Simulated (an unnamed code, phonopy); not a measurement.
# CdS (Hawleyite): free energy at 300 K against volume, fitted and tested on a withheld row

System: CdS (Hawleyite), 1 Cd and 1 S in the cell, space group F-43m. From the study “CdS (Hawleyite, F-43m): a volume series of phonon spectra”.

Method: DFT PBE, scalar-relativistic, plane waves, PAW (unnamed code). Settings shared by all rows: cutoff 420 eV. The log warns that the k-mesh is coarse for the response calculation and asks for a check on a denser one.

Results; the value marked ? is withheld:

```
volume (Å³/atom)  free energy at 300 K (meV/atom)
          25.238                             6.50
          25.629                                ?
          26.019                             0.65
          26.409                             0.61
          26.799                             2.31
           27.32                             7.01
```

What free energy at 300 K should the row at volume = 25.629 Å³/atom hold? Fit a suitable law to the other rows.

**Law.** Energy against volume follows the Birch–Murnaghan form, which is a polynomial in the Eulerian strain: second order (which fixes B′ at 4), a parabola in t = (V/26.409)^(−2/3) − 1. In symbols, E = c0 + c1 t + c2 t², with free energy at 300 K in meV/atom.

**Fit.** Least squares on 5 rows gives c0 = 0.61274, c1 = -85.0138 and c2 = 9013.05.

```
volume (Å³/atom)           t  computed    fit  computed − fit
          25.238    0.030698      6.50  6.496           0.004
          26.019   0.0099679      0.65  0.661          -0.011
          26.409           0      0.61  0.613          -0.003
          26.799  -0.0097255      2.31  2.292           0.018
           27.32   -0.022356      7.01  7.018          -0.008
```

The slope vanishes at t = 0.004716, so the minimum lies at V = 26.409 × (1 + t)^(−3/2) = 26.22 Å³/atom. There B = V d²E/dV² = (4/9)(1 + t)² (d²E/dt²) / V = 49.4 GPa.

**Prediction.** At volume = 25.629 Å³/atom, t = 0.020188, so the law predicts 2.570 meV/atom. The computed value is 2.55 meV/atom, 0.020 below the prediction. The row lies between fitted rows, so this is an interpolation. The miss is 1.9 times the rms residual of the fit, 0.010.

Measured cost of this study's runs, whether or not they are used above (unnamed code, PBE, CdS, 2 atoms, cutoff 420 eV), all on 2 threads of Arm Neoverse V2, shared host:

| run | k-mesh | q-mesh | runs | wall time |
| --- | --- | --- | --- | --- |
| SCF | 6×6×6 | – | 1 | 0.8 s |
| cell relaxation | 8×8×8 | – | 2 | 2.3 to 4.4 s each |
| DFPT phonons | 8×8×8 | 4×4×4 | 6 | 2.8 to 3 min each |
| SCF | 8×8×8 | – | 5 | 0.96 to 1 s each |

[Logs are printed without paths, hosts, clocks, repeated set-up lines and the standing remarks that a program may print on its own settings, such as how far it seeks lower states.]

[Hosts, paths, dates, database ids (printed as entryN), source tags and the programs' standing remarks are cut or masked in the printed files.]

[A step with changed settings may run another functional than the one named; its input shows which.]
